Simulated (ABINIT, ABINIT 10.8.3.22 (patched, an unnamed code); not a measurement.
# Ca2Pb (Fm-3m): one start, several treatments of the self-energy

Aim: compare treatments of exchange, screening and correlation for the gap of Ca2Pb (Fm-3m).

Calculated with ABINIT 10.8.3.22 (patched build); LDA and many-body steps on it, plane waves.

## (1) Starting point

Symmetry: Fm-3m, No. 225, cubic system. Conventional cell: a = 7.603 Å, b = 7.603 Å, c = 7.603 Å, α = 90.00°, β = 90.00°, γ = 90.00°. Nearest to Ca lie 4 Pb at 3.29 Å. Nearest to Pb lie 8 Ca at 3.29 Å. Farther neighbours are not listed.

Coordinates:

```cif
data_structure
_symmetry_space_group_name_H-M 'Fm-3m'
_symmetry_Int_Tables_number 225
_cell_length_a 7.6031
_cell_length_b 7.6031
_cell_length_c 7.6031
_cell_angle_alpha 90.000
_cell_angle_beta 90.000
_cell_angle_gamma 90.000
_cell_volume 439.52
loop_
_atom_site_label
_atom_site_type_symbol
_atom_site_symmetry_multiplicity
_atom_site_Wyckoff_symbol
_atom_site_fract_x
_atom_site_fract_y
_atom_site_fract_z
_atom_site_occupancy
Ca1 Ca 8 c 0.25000 0.25000 0.75000 1
Pb1 Pb 4 a 0.00000 0.00000 0.00000 1
```

The cell and positions are those that the Materials Project relaxed with its own functionals (PBE, PBE+U or r2SCAN), kept fixed. Spin-orbit coupling is left out unless a step names it.

## (2) Empty states on the mesh, 2×2×2 mesh, 213 bands

This step: ABINIT 10.8.3.22 (patched build); DFT, LDA, plane waves, norm-conserving pseudopotentials.

The sums over transitions need many empty states on a uniform mesh; this step solves for them.

File run.abi:

```
acell 3*1.0 Angstrom
rprim 
  0.000000000000 3.801573480000 3.801573480000
  3.801573480000 0.000000000000 3.801573480000
  3.801573480000 3.801573480000 0.000000000000
ntypat 2
znucl 20 82
natom 3
typat 1 1 2
xred 
  0.750000000000 0.750000000000 0.750000000000
  0.250000000000 0.250000000000 0.250000000000
  0.000000000000 0.000000000000 0.000000000000
pp_dirpath "pseudos"
pseudos "Ca.upf, Pb.upf"
ecut 30
ngkpt 2 2 2
nshiftk 1
shiftk 0 0 0
kptopt 1
chksymbreak 0
iscf -2
irdden 1
istwfk *1
nband 213
nbdbuf 18
tolwfr 1e-09
nstep 60
prtvol 0
indata_prefix "in"
outdata_prefix "out"
tmpdata_prefix "tmp"
```

On the command line:

```console
$ abinit run.abi > log
```

Numbers of over 12 decimals in the logs are rounded to 6 here.

The program printed:

```text
.Version 10.8.3.22 of ABINIT. v10.8.2 released Aug 2026.

 Symmetries : space group Fm -3 m (#225); Bravais cF (face-center cubic)
[... echo of the input left out ...]
== DATASET  1 ==================================================================
-   mpi_nproc: 1, omp_nthreads: -1 (-1 if OMP is not activated)

--- !DatasetInfo
iteration_state: {dtset: 1, }
dimensions: {natom: 3, nkpt: 3, mband: 213, nsppol: 1, nspinor: 1, nspden: 1, mpw: 5817, }
cutoff_energies: {ecut:  30.0, pawecutdg:  -1.0, }
[...]
2.76655    2.79343    2.83300    2.83300    2.83300    2.86492    2.86492    2.89714
   2.89714    2.89714    2.89780    2.94059    2.94060    2.94060    3.00126    3.00137
   3.00227    3.01073    3.01082    3.01323    3.03972
 prteigrs : prtvol=0 or 1, do not print more k-points.

== END DATASET(S) ==============================================================
================================================================================

 -outvars: echo values of variables after computation  --------
            nband         213
             nkpt           3
          spgroup         225
 [... the other variables as echoed above ...]

 Calculation completed.
```

Run time: 2.9 min. Hardware: 1 MPI rank of Arm Neoverse V1, shared host; peak memory 0.14 GiB.

Numbers from this step:

```yaml
gap: 0.6721 eV
k_of_the_valence_top: 0.5, 0, 0
k_of_the_conduction_bottom: 0.5, 0.5, 0
least_direct_gap: 0.7222 eV
k_points_computed: 3
lowest_point_of_the_top_converged_band_above_the_valence_top: 70.6636 eV
```

On this mesh the gap is 0.672 eV.

The density comes from a self-consistent run that is not shown.

## (3) Screening, 2×2×2 mesh, 89 bands, screening to 114.3 eV

The RPA dielectric matrix is built and inverted for each q.

This step: RPA screening on LDA, plane waves, norm-conserving pseudopotentials.

Edit run.abi of step 2 so:

```diff
@@ -21,10 +21,11 @@
 chksymbreak 0
-iscf -2
-irdden 1
 istwfk *1
-nband 213
-nbdbuf 18
-tolwfr 1e-09
-nstep 60
-prtvol 0
+occopt 1
+irdwfk 1
+optdriver 3
+nband 89
+ecuteps 4.2
+inclvkb 2
+awtr 1
+symchi 1
 indata_prefix "in"
```

On the command line:

```console
$ abinit run.abi > log
```

The program printed:

```text
.Version 10.8.3.22 of ABINIT. v10.8.2 released Aug 2026.

 Symmetries : space group Fm -3 m (#225); Bravais cF (face-center cubic)
[... echo of the input left out ...]
== DATASET  1 ==================================================================
-   mpi_nproc: 1, omp_nthreads: -1 (-1 if OMP is not activated)

--- !DatasetInfo
iteration_state: {dtset: 1, }
dimensions: {natom: 3, nkpt: 3, mband: 89, nsppol: 1, nspinor: 1, nspden: 1, mpw: 5817, }
cutoff_energies: {ecut:  30.0, pawecutdg:  -1.0, }
electrons: {nelect:   3.40000000E+01, charge:   0.00000000E+00, occopt:   1.00000000E+00, tsmear:   1.00000000E-02, }

 SCREENING: Calculation of the susceptibility and dielectric matrices

 Based on a program developped by R.W. Godby, V. Olevano, G. Onida, and L. Reining.
 Incorporated in ABINIT by V. Olevano, G.-M. Rignanese, and M. Torrent.
.Using double precision arithmetic ; gwpc =  8

[... cell and pseudopotentials left out ...]
--------------------------------------------------------------------------------

 ==== K-mesh for the wavefunctions ====
 Number of points in the irreducible wedge :     3
[... list of points left out ...]
 Together with 48 symmetry operations and time-reversal symmetry
 yields     8 points in the full Brillouin Zone.

 ==== Q-mesh for the screening function ====
 Number of points in the irreducible wedge :     3
[... list of points left out ...]
 Together with 48 symmetry operations and time-reversal symmetry
 yields     8 points in the full Brillouin Zone.

 setmesh: FFT mesh size selected  =    36x   36x   36
          total number of points  =        46656

 vcoul_init : cutoff-mode = AUXILIARY_FUNCTION
 q-points for optical limit:   1
     1)      0.000010    0.000020    0.000030

- screening: taking advantage of time-reversal symmetry
- Maximum band index for partially occupied states nbvw = 17
- Remaining bands to be divided among processors   nbcw = 72
- Number of bands treated by each node ~72

 Number of electrons calculated from density =   34.0000; Expected =   34.0000
 average of density, n =  0.045852
 r_s =    1.7332
 omega_plasma =   20.6555 [eV]

 calculating chi0 at frequencies [eV] :
  1    0.000000E+00    0.000000E+00
  2    0.000000E+00    2.065555E+01

--------------------------------------------------------------------------------
  q-point number  1        q = ( 0.000000, 0.000000, 0.000000) [r.l.u.]
--------------------------------------------------------------------------------
[... chi0 elements left out ...]
 For q-point:  0.000010 0.000020 0.000030
  dielectric constant =  56.9014
  dielectric constant without local fields =  74.3444

  Average fulfillment of the sum rule on Im[epsilon] for q-point    1 :     57.24  [%]
[... wings left out ...]
  q-point number  2        q = ( 0.500000, 0.000000, 0.000000) [r.l.u.]
--------------------------------------------------------------------------------
[... chi0 elements left out ...]
  Average fulfillment of the sum rule on Im[epsilon] for q-point    2 :     65.66  [%]

 [... 1 further q-points ...]
```

It took 22 s on 1 MPI rank; peak memory 0.31 GiB.

Numbers from this step:

| Quantity | Value |
| --- | --- |
| ε∞ with local fields, on this mesh, along the program's q direction | 56.90 |
| the same without local fields | 74.34 |
| plasma frequency | 20.66 eV |
| plane waves in the screening matrix | 307 |

Local fields lower ε∞ by 23 %. On a Γ-centred mesh this coarse the value itself is usually too large, while a short band sum pulls it down.

## (4) G0W0, Godby-Needs plasmon pole

The self-energy is evaluated for the states that the input lists, and the levels follow from it, in one-shot runs by the linearised quasiparticle equation.

This step: G0W0 on LDA, plane waves, norm-conserving pseudopotentials.

Edit run.abi of step 3 so:

```diff
@@ -24,8 +24,19 @@
 irdwfk 1
-optdriver 3
+optdriver 4
 nband 89
+gwcalctyp 0
+ecutsigx 30
+symsigma 1
+nkptgw 3
+kptgw 
+  0.5000000000 0.0000000000 0.0000000000
+  0.5000000000 0.5000000000 0.0000000000
+  0.0000000000 0.0000000000 0.0000000000
+bdgw 
+  16 20
+  16 19
+  15 20
 ecuteps 4.2
-inclvkb 2
-awtr 1
-symchi 1
+irdscr 1
+ppmodel 1
 indata_prefix "in"
```

On the command line:

```console
$ abinit run.abi > log
```

The program printed:

```text
.Version 10.8.3.22 of ABINIT. v10.8.2 released Aug 2026.

 Symmetries : space group Fm -3 m (#225); Bravais cF (face-center cubic)
[... echo of the input left out ...]
== DATASET  1 ==================================================================
-   mpi_nproc: 1, omp_nthreads: -1 (-1 if OMP is not activated)

--- !DatasetInfo
iteration_state: {dtset: 1, }
dimensions: {natom: 3, nkpt: 3, mband: 89, nsppol: 1, nspinor: 1, nspden: 1, mpw: 5817, }
cutoff_energies: {ecut:  30.0, pawecutdg:  -1.0, }
electrons: {nelect:   3.40000000E+01, charge:   0.00000000E+00, occopt:   1.00000000E+00, tsmear:   1.00000000E-02, }

 SIGMA: Calculation of the GW corrections

 Based on a program developped by R.W. Godby, V. Olevano, G. Onida, and L. Reining.
 Incorporated in ABINIT by V. Olevano, G.-M. Rignanese, and M. Torrent.
.Using double precision arithmetic ; gwpc =  8

[... cell and pseudopotentials left out ...]
--------------------------------------------------------------------------------

 ==== K-mesh for the wavefunctions ====
 Number of points in the irreducible wedge :     3
[... list of points left out ...]
 Together with 48 symmetry operations and time-reversal symmetry
 yields     8 points in the full Brillouin Zone.

 ==== Q-mesh for screening function ====
 Number of points in the irreducible wedge :     3
[... list of points left out ...]
 Together with 48 symmetry operations and time-reversal symmetry
 yields     8 points in the full Brillouin Zone.

 vcoul_init : cutoff-mode = AUXILIARY_FUNCTION
 q-points for optical limit:   1
     1)      0.000010    0.000020    0.000030
 setmesh: FFT mesh size selected  =    50x   50x   50
          total number of points  =       125000

 Number of electrons calculated from density =   34.0000; Expected =   34.0000
 average of density, n =  0.045852
 r_s =    1.7332
 omega_plasma =   20.6555 [eV]

 === KS Band Gaps ===
  >>>> For spin  1
   Minimum direct gap =   0.7222 [eV], located at k-point      :   0.5000  0.5000  0.0000
   Fundamental gap    =   0.6721 [eV], Top of valence bands at :   0.5000  0.0000  0.0000
                                       Bottom of conduction at :   0.5000  0.5000  0.0000
 SIGMA fundamental parameters:
 PLASMON POLE MODEL  1
 number of plane-waves for SigmaX                 5817
 number of plane-waves for SigmaC and W            307
 number of plane-waves for wavefunctions          5817
 number of bands                                    89
 number of independent spin polarizations            1
 number of spinorial components                      1
 number of k-points in IBZ                           3
 number of q-points in IBZ                           3
 number of symmetry operations                      48
 number of k-points in BZ                            8
 number of q-points in BZ                            8
 number of frequencies for dSigma/dE                 9
 frequency step for dSigma/dE [eV]                0.25
 number of omega for Sigma on real axis              0
 max omega for Sigma on real axis  [eV]           0.00
 zcut for avoiding poles [eV]                     0.10

 EPSILON^-1 parameters (SCR file):
 dimension of the eps^-1 matrix on file            307
 dimension of the eps^-1 matrix used               307
 number of plane-waves for wavefunctions          5817
 number of bands                                    89
 number of q-points in IBZ                           3
 number of frequencies                               2
 number of real frequencies                          1
 number of imag frequencies                          1

 matrix elements of self-energy operator (all in [eV])

 Perturbative Calculation

--- !SelfEnergy_ee
iteration_state: {dtset: 1, }
kpoint     : [   0.500,    0.000,    0.000, ]
spin       : 1
KS_gap     :    2.080
QP_gap     :    2.738
Delta_QP_KS:    0.659
data: !SigmaeeData |
     Band     E0 <VxcDFT>   SigX SigC(E0)      Z dSigC/dE  Sig(E)    E-E0       E
       16   3.272 -10.570 -11.729   1.163   0.780  -0.282 -10.567   0.004   3.276
       17   3.272 -10.570 -11.729   1.163   0.780  -0.282 -10.567   0.004   3.276
       18   5.351  -9.165  -4.494  -3.819   0.778  -0.286  -8.503   0.662   6.014
       19   5.525 -10.666  -5.051  -4.209   0.762  -0.313  -9.595   1.071   6.596
       20   5.525 -10.666  -5.051  -4.209   0.762  -0.313  -9.595   1.071   6.596

--- !SelfEnergy_ee
iteration_state: {dtset: 1, }
kpoint     : [   0.500,    0.500,    0.000, ]
spin       : 1
KS_gap     :    0.722
QP_gap     :    1.502
Delta_QP_KS:    0.780
data: !SigmaeeData |
     Band     E0 <VxcDFT>   SigX SigC(E0)      Z dSigC/dE  Sig(E)    E-E0       E
       16   3.222  -9.967 -11.595   1.325   0.782  -0.278 -10.204  -0.238   2.984
[...]
--- !SelfEnergy_ee
iteration_state: {dtset: 1, }
kpoint     : [   0.000,    0.000,    0.000, ]
spin       : 1
KS_gap     :    1.100
QP_gap     :    1.473
Delta_QP_KS:    0.372
data: !SigmaeeData |
     Band     E0 <VxcDFT>   SigX SigC(E0)      Z dSigC/dE  Sig(E)    E-E0       E
[...]
18   4.156  -8.714  -4.718  -3.383   0.792  -0.263  -8.229   0.485   4.641
       19   5.088 -11.732  -5.682  -4.292   0.757  -0.321 -10.401   1.332   6.420
       20   5.088 -11.732  -5.682  -4.292   0.757  -0.321 -10.401   1.332   6.420

 New Fermi energy :        1.426165E-01 Ha ,    3.880793E+00 eV

 === QP Band Gaps ===
  >>>> For spin  1
   Minimum direct gap =   1.4728 [eV], located at k-point      :   0.0000  0.0000  0.0000
   Fundamental gap    =   1.2105 [eV], Top of valence bands at :   0.5000  0.0000  0.0000
                                       Bottom of conduction at :   0.5000  0.5000  0.0000

== END DATASET(S) ==============================================================
================================================================================

 -outvars: echo values of variables after computation  --------
           etotal      0.0000000000E+00
            nband          89
             nkpt           3
          spgroup         225
 [... the other variables as echoed above ...]

 Calculation completed.
```

The job ended after 27 s (1 MPI rank; peak memory 0.34 GiB).

This step gave:

```yaml
g0w0_gap_on_the_points_computed: 1.21 eV
starting_gap_on_the_mesh: 0.6721 eV
k_of_the_valence_top: 0.5, 0, 0
k_of_the_conduction_bottom: 0.5, 0.5, 0
z_at_the_valence_top: 0.78
z_at_the_conduction_bottom: 0.786
least_direct_g0w0_gap_on_the_computed_points: 1.473 eV
```

The gap on the mesh goes from 0.67 eV to 1.21 eV, a correction of +0.54 eV.

## (5) G0W0, Hybertsen-Louie plasmon pole

Edit run.abi of step 4 so:

```diff
@@ -40,3 +40,3 @@
 irdscr 1
-ppmodel 1
+ppmodel 2
 indata_prefix "in"
```

On the command line:

```console
$ abinit run.abi > log
```

The program printed:

```text
.Version 10.8.3.22 of ABINIT. v10.8.2 released Aug 2026.

 Symmetries : space group Fm -3 m (#225); Bravais cF (face-center cubic)
[... echo of the input left out ...]
== DATASET  1 ==================================================================
-   mpi_nproc: 1, omp_nthreads: -1 (-1 if OMP is not activated)

--- !DatasetInfo
iteration_state: {dtset: 1, }
dimensions: {natom: 3, nkpt: 3, mband: 89, nsppol: 1, nspinor: 1, nspden: 1, mpw: 5817, }
cutoff_energies: {ecut:  30.0, pawecutdg:  -1.0, }
electrons: {nelect:   3.40000000E+01, charge:   0.00000000E+00, occopt:   1.00000000E+00, tsmear:   1.00000000E-02, }

 SIGMA: Calculation of the GW corrections

 Based on a program developped by R.W. Godby, V. Olevano, G. Onida, and L. Reining.
 Incorporated in ABINIT by V. Olevano, G.-M. Rignanese, and M. Torrent.
.Using double precision arithmetic ; gwpc =  8

[... cell and pseudopotentials left out ...]
--------------------------------------------------------------------------------

 ==== K-mesh for the wavefunctions ====
 Number of points in the irreducible wedge :     3
[... list of points left out ...]
 Together with 48 symmetry operations and time-reversal symmetry
 yields     8 points in the full Brillouin Zone.

 ==== Q-mesh for screening function ====
 Number of points in the irreducible wedge :     3
[... list of points left out ...]
 Together with 48 symmetry operations and time-reversal symmetry
 yields     8 points in the full Brillouin Zone.

 vcoul_init : cutoff-mode = AUXILIARY_FUNCTION
 q-points for optical limit:   1
     1)      0.000010    0.000020    0.000030
 setmesh: FFT mesh size selected  =    50x   50x   50
          total number of points  =       125000

 Number of electrons calculated from density =   34.0000; Expected =   34.0000
[...]
Perturbative Calculation

--- !SelfEnergy_ee
iteration_state: {dtset: 1, }
kpoint     : [   0.500,    0.000,    0.000, ]
spin       : 1
KS_gap     :    2.080
QP_gap     :    2.657
Delta_QP_KS:    0.578
data: !SigmaeeData |
     Band     E0 <VxcDFT>   SigX SigC(E0)      Z dSigC/dE  Sig(E)    E-E0       E
       16   3.272 -10.570 -11.729   1.017   0.829  -0.207 -10.688  -0.117   3.155
       17   3.272 -10.570 -11.729   1.017   0.829  -0.207 -10.688  -0.117   3.155
       18   5.351  -9.165  -4.494  -4.119   0.833  -0.201  -8.705   0.460   5.812
[...]
--- !SelfEnergy_ee
iteration_state: {dtset: 1, }
kpoint     : [   0.500,    0.500,    0.000, ]
spin       : 1
KS_gap     :    0.722
QP_gap     :    1.417
Delta_QP_KS:    0.695
data: !SigmaeeData |
     Band     E0 <VxcDFT>   SigX SigC(E0)      Z dSigC/dE  Sig(E)    E-E0       E
[...]
--- !SelfEnergy_ee
iteration_state: {dtset: 1, }
kpoint     : [   0.000,    0.000,    0.000, ]
spin       : 1
KS_gap     :    1.100
QP_gap     :    1.290
Delta_QP_KS:    0.190
data: !SigmaeeData |
     Band     E0 <VxcDFT>   SigX SigC(E0)      Z dSigC/dE  Sig(E)    E-E0       E
[...]
19   5.088 -11.732  -5.682  -4.380   0.828  -0.208 -10.349   1.384   6.472
       20   5.088 -11.732  -5.682  -4.380   0.828  -0.208 -10.349   1.384   6.472

 New Fermi energy :        1.360838E-01 Ha ,    3.703029E+00 eV

 === QP Band Gaps ===
  >>>> For spin  1
   Minimum direct gap =   1.2903 [eV], located at k-point      :   0.0000  0.0000  0.0000
   Fundamental gap    =   1.0968 [eV], Top of valence bands at :   0.5000  0.0000  0.0000
                                       Bottom of conduction at :   0.5000  0.5000  0.0000

== END DATASET(S) ==============================================================
================================================================================

 -outvars: echo values of variables after computation  --------
           etotal      0.0000000000E+00
            nband          89
             nkpt           3
          spgroup         225
 [... the other variables as echoed above ...]

 Calculation completed.
```

Elapsed: 27 s, on 1 MPI rank; peak memory 0.34 GiB.

Numbers from this step:

| Item | Value |
| --- | --- |
| G0W0 gap on the points computed | 1.096 eV |
| starting gap on the mesh | 0.6721 eV |
| k of the valence top | 0.5, 0, 0 |
| k of the conduction bottom | 0.5, 0.5, 0 |
| Z at the valence top | 0.829 |
| Z at the conduction bottom | 0.836 |
| least direct G0W0 gap on the computed points | 1.29 eV |

Against G0W0 in ABINIT (2×2×2 mesh, 89 bands, screening to 114.3 eV, Godby-Needs plasmon pole), the gap moves by −0.114 eV.

## (6) G0W0, Engel-Farid plasmon pole

Edit run.abi of step 5 so:

```diff
@@ -40,3 +40,3 @@
 irdscr 1
-ppmodel 2
+ppmodel 4
 indata_prefix "in"
```

On the command line:

```console
$ abinit run.abi > log
```

The program printed:

```text
.Version 10.8.3.22 of ABINIT. v10.8.2 released Aug 2026.

 Symmetries : space group Fm -3 m (#225); Bravais cF (face-center cubic)
[... echo of the input left out ...]
== DATASET  1 ==================================================================
-   mpi_nproc: 1, omp_nthreads: -1 (-1 if OMP is not activated)

--- !DatasetInfo
iteration_state: {dtset: 1, }
dimensions: {natom: 3, nkpt: 3, mband: 89, nsppol: 1, nspinor: 1, nspden: 1, mpw: 5817, }
cutoff_energies: {ecut:  30.0, pawecutdg:  -1.0, }
[...]
Minimum direct gap =   1.3775 [eV], located at k-point      :   0.0000  0.0000  0.0000
   Fundamental gap    =   1.1755 [eV], Top of valence bands at :   0.5000  0.0000  0.0000
                                       Bottom of conduction at :   0.5000  0.5000  0.0000

== END DATASET(S) ==============================================================
================================================================================

 -outvars: echo values of variables after computation  --------
           etotal      0.0000000000E+00
            nband          89
             nkpt           3
          spgroup         225
 [... the other variables as echoed above ...]

 Calculation completed.
```

Run time: 12 s. Hardware: 1 MPI rank; peak memory 0.33 GiB.

This step gave:

| Item | Value |
| --- | --- |
| G0W0 gap on the points computed | 1.175 eV |
| starting gap on the mesh | 0.6721 eV |
| k of the valence top | 0.5, 0, 0 |
| k of the conduction bottom | 0.5, 0.5, 0 |
| least direct G0W0 gap on the computed points | 1.378 eV |

Against G0W0 in ABINIT (2×2×2 mesh, 89 bands, screening to 114.3 eV, Godby-Needs plasmon pole), the gap moves by −0.035 eV.

(Continued in part 2 of 2.)

[Paths, hosts, dates, memory and timing lines, banners, echoed tables and standing remarks are left out of the program output.]

[Logs are printed without paths, hosts, clocks, repeated set-up lines and the standing remarks that a program may print on its own settings, such as how far it seeks lower states.]

[Runs of the session that timed out or met a known fault of the program may be left out.]

[Hosts, paths, dates, database ids (printed as entryN), source tags and the programs' standing remarks are cut or masked in the printed files.]

[G0W0 gaps are taken among the corrected bands and points alone; a level outside them can change the order at an edge.]

[Where the unnamed code stands beside ABINIT at settings called matched, ABINIT's density can come from a denser mesh and the files from another edition; pairs whose starting gaps differed by over 0.03 eV were left out, so agreement reads better than it is.]
